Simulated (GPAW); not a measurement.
# Optical response of CaF2 (Fluorite)

Wanted: where CaF2 (Fluorite) starts to absorb, how strongly, and its refractive index.

Method: DFT, PBE, plane-wave PAW (GPAW data sets), scalar-relativistic, RPA, optical limit, in GPAW 26.7.0.

### 1. Set-up

Symmetry: Fm-3m, No. 225, cubic system. Conventional cell: a = 5.462 Å, b = 5.462 Å, c = 5.462 Å, α = 90.00°, β = 90.00°, γ = 90.00°. Nearest to Ca lie 8 F at 2.37 Å. F has 4 Ca at 2.37 Å nearest. Farther neighbours and most contacts between anions are not listed.

As a file:

```xyz
3
Lattice="0.0000 2.7310 2.7310 2.7310 0.0000 2.7310 2.7310 2.7310 0.0000" Properties=species:S:1:pos:R:3 pbc="T T T"
Ca    0.0000    0.0000    0.0000
F     4.0965    4.0965    4.0965
F     1.3655    1.3655    1.3655
```

### 2. Dielectric function, RPA

Local fields let the induced charge screen the field inside the cell, which as a rule lowers ε, most along directions where the density is uneven.

The input, df.py:

```python
from gpaw.response.df import DielectricFunction

df = DielectricFunction('full.gpw', frequencies={'type': 'nonlinear', 'domega0': 0.03, 'omega2': 8},
                        ecut=50,
                        eta=0.15,
                        nbands=33,
                        txt='df.txt')
for direction in ['x']:
    df.get_dielectric_function(xc='RPA', direction=direction, filename=f'df_{direction}.csv')
```

The run is started by

```
$ OMP_NUM_THREADS=1 python df.py
```

Numbers of over 12 decimals in the logs are rounded to 6 here.

What it wrote:

```text
Using integrator: PointIntegrator
NonLinearFrequencyDescriptor(from 0.000 to 72.254 eV, 509 points)
Nonperiodic BCs:  [False False False]
Using integrator: PointIntegrator
NonLinearFrequencyDescriptor(from 0.000 to 72.254 eV, 509 points)
Nonperiodic BCs:  [False False False]

Calculating chi0 body with:
    Ground state adapter containing:
    Number of spins: 1
    Number of kpoints: 729
    Number of irreducible kpoints: 35
    Number of completely occupied states: 12
    Number of partially occupied states: 12

    Linear response parametrization:
    q_c: [0.0, 0.0, 0.0]
    Number of frequency points: 509
    Planewave cutoff: 50.0
    Number of bands: 33
    Number of planewaves: 27
    Broadening (eta): 0.15

Integrating chi0 body.

Symmetries of q_c:
    Direct symmetries (Uq -> q): 48
    Indirect symmetries (TUq -> q): 0
In total 48 allowed symmetries.

35 groups of equivalent kpoints. 95.198903% reduction.

Integral kind: spectral function

Calculating chi0 optical extensions with:
    Ground state adapter containing:
    Number of spins: 1
    Number of kpoints: 729
    Number of irreducible kpoints: 35
    Number of completely occupied states: 12
    Number of partially occupied states: 12

    Linear response parametrization:
    Number of frequency points: 509
    Planewave cutoff: 50.0
    Number of bands: 33
    Number of planewaves: 27
    Broadening (eta): 0.15
Integrating chi0 head and wings.

Symmetries of q_c:
    Direct symmetries (Uq -> q): 48
    Indirect symmetries (TUq -> q): 0
In total 48 allowed symmetries.

35 groups of equivalent kpoints. 95.198903% reduction.

Integral kind: spectral function wings
```

Elapsed: 4.1 s, on 1 thread of Intel Xeon Platinum 8559C (Emerald Rapids), shared host; peak memory 0.22 GiB.

This step gave:

| Quantity | Value |
| --- | --- |
| electronic dielectric constant ε∞, mean over x, y and z (by symmetry where fewer were run) | 2.176 |

Sum at mesh points, not converged in k; values under the direct gap are tails of Lorentzian lines. Table of Im ε, E ∥ x by photon energy; read off at these points:

```tsv
photon energy (eV)	Im ε, E ∥ x
0.00	0
0.50	0.00109
1.00	0.00221
1.50	0.00338
2.00	0.00466
2.50	0.00607
3.00	0.00767
3.50	0.00955
4.00	0.0118
4.50	0.0146
5.00	0.0182
5.50	0.0231
6.00	0.0300
6.50	0.0410
7.00	0.0627
7.50	0.155
8.00	0.474
8.50	0.643
9.00	0.731
9.50	1.84
10.00	3.76
10.50	4.26
10.66	4.35
11.00	3.33
11.50	2.51
12.00	2.05
12.50	1.48
13.00	0.744
13.50	0.488
```

Sum at mesh points, not converged in k. Table of reflectivity at normal incidence, E ∥ x by photon energy; read off at these points:

```tsv
photon energy (eV)	reflectivity at normal incidence, E ∥ x (%)
0.000	3.68
0.250	3.69
0.500	3.69
0.750	3.70
1.000	3.71
1.250	3.73
1.500	3.75
1.750	3.78
2.000	3.81
2.250	3.85
2.500	3.89
2.750	3.93
3.000	3.98
3.250	4.04
3.500	4.11
3.750	4.18
4.000	4.26
4.250	4.35
4.500	4.45
4.750	4.56
5.000	4.68
5.250	4.82
5.500	4.97
5.750	5.15
6.000	5.35
6.250	5.57
6.500	5.84
6.750	6.16
7.000	6.54
7.250	7.04
7.500	7.64
7.750	8.44
8.000	8.26
8.250	8.94
8.500	9.96
8.750	9.88
9.000	10.9
9.250	13.2
9.500	15.3
9.750	17.8
10.000	19.7
10.250	20.3
10.500	21.5
10.750	24.0
10.808	24.1
11.000	22.9
11.250	20.6
11.500	19.6
11.750	18.9
12.000	17.1
12.250	21.0
12.500	26.2
12.750	22.1
13.000	15.9
13.250	9.07
13.500	6.24
13.750	2.80
```

The loss function −Im 1/ε at q → 0, E ∥ x has structure finer than the step of the table below, so its rows give means over 0.5 eV, whole bins alone (the curve runs from 0 to 14.0 eV). Peaks (eV: height): 13.17: 1.59.

Sum at mesh points, not converged in k; values under the direct gap are tails of Lorentzian lines. Table of loss function −Im 1/ε at q → 0, E ∥ x by energy loss; means over each step:

energy loss (eV), loss function −Im 1/ε at q → 0, E ∥ x and a bar:
```
      0.5       0.00 
      1.0       0.00 
      1.5       0.00 
      2.0       0.00 
      2.5       0.00 
      3.0       0.00 
      3.5       0.00 
      4.0       0.00 
      4.5       0.00 
      5.0       0.00 
      5.5       0.00 
      6.0       0.00 
      6.5       0.01 
      7.0       0.01 
      7.5       0.02 
      8.0       0.04 #
      8.5       0.05 #
      9.0       0.05 #
      9.5       0.07 ##
     10.0       0.13 ###
     10.5       0.19 ####
     11.0       0.29 ######
     11.5       0.40 #########
     12.0       0.47 ##########
     12.5       0.68 ###############
     13.0       1.35 ##############################
     13.5       1.14 #########################
```

Sum at mesh points, not converged in k; values under the direct gap are tails of Lorentzian lines. The Im ε, E ∥ x by photon energy; read off at these points:

```tsv
photon energy (eV)	without local fields	with local fields
0.00	0	0
0.50	0.00116	0.00109
1.00	0.00235	0.00221
1.50	0.00361	0.00338
2.00	0.00496	0.00466
2.50	0.00646	0.00607
3.00	0.00817	0.00767
3.50	0.0102	0.00955
4.00	0.0126	0.0118
4.50	0.0155	0.0146
5.00	0.0193	0.0182
5.50	0.0244	0.0231
6.00	0.0318	0.0300
6.50	0.0433	0.0410
7.00	0.0658	0.0627
7.50	0.160	0.155
8.00	0.482	0.474
8.50	0.664	0.643
9.00	0.773	0.731
9.50	2.08	1.84
10.00	4.12	3.76
10.10	4.51	4.22
10.50	4.36	4.26
10.66	4.39	4.35
11.00	3.31	3.33
11.50	2.58	2.51
12.00	2.14	2.05
12.50	1.45	1.48
13.00	0.739	0.744
13.50	0.485	0.488
```

From ε follow the optical constants at some laser and lamp lines:

```tsv
wavelength (nm)	n	k	R (%)	1/α
1550	1.48	0.001	3.7	208 µm
800	1.48	0.001	3.8	54 µm
633	1.48	0.002	3.8	33 µm
532	1.49	0.002	3.9	23 µm
405	1.50	0.003	4.0	12 µm
248	1.55	0.006	4.7	3.4 µm
193	1.63	0.012	5.8	1.3 µm
```

Below the direct gap, k and the depth come from the tails of the Lorentzian lines, not from transitions.

### 3. Summary of results

```json
{
 "electronic dielectric constant ε∞, mean over x, y and z (by symmetry where fewer were run) (RPA)": "2.18"
}
```

At this level (PBE, RPA) CaF2 has ε∞ = 2.18 and n = 1.48 at 1550 nm. Local fields change the static value along x from 2.28 to 2.18 (-5 %). Excitons and phonon-assisted transitions are missing; PBE gaps are as a rule too small, which pulls the onset down and ε∞ up. In this version of GPAW the matrix elements of the optical limit are incomplete, which can lower ε − 1 by up to a tenth where first-row anions or d states rule, and shift it by more in d metals. The sum runs over mesh points 0.22 Å⁻¹ apart with no interpolation, so peaks are partly noise of the mesh and static values carry its error.

[Machine, clock and banner lines and Python warnings are left out of the logs.]

[Logs are printed without paths, hosts, clocks, repeated set-up lines and the standing remarks that a program may print on its own settings, such as how far it seeks lower states.]

[Hosts, paths, dates, database ids (printed as entryN), source tags and the programs' standing remarks are cut or masked in the printed files.]
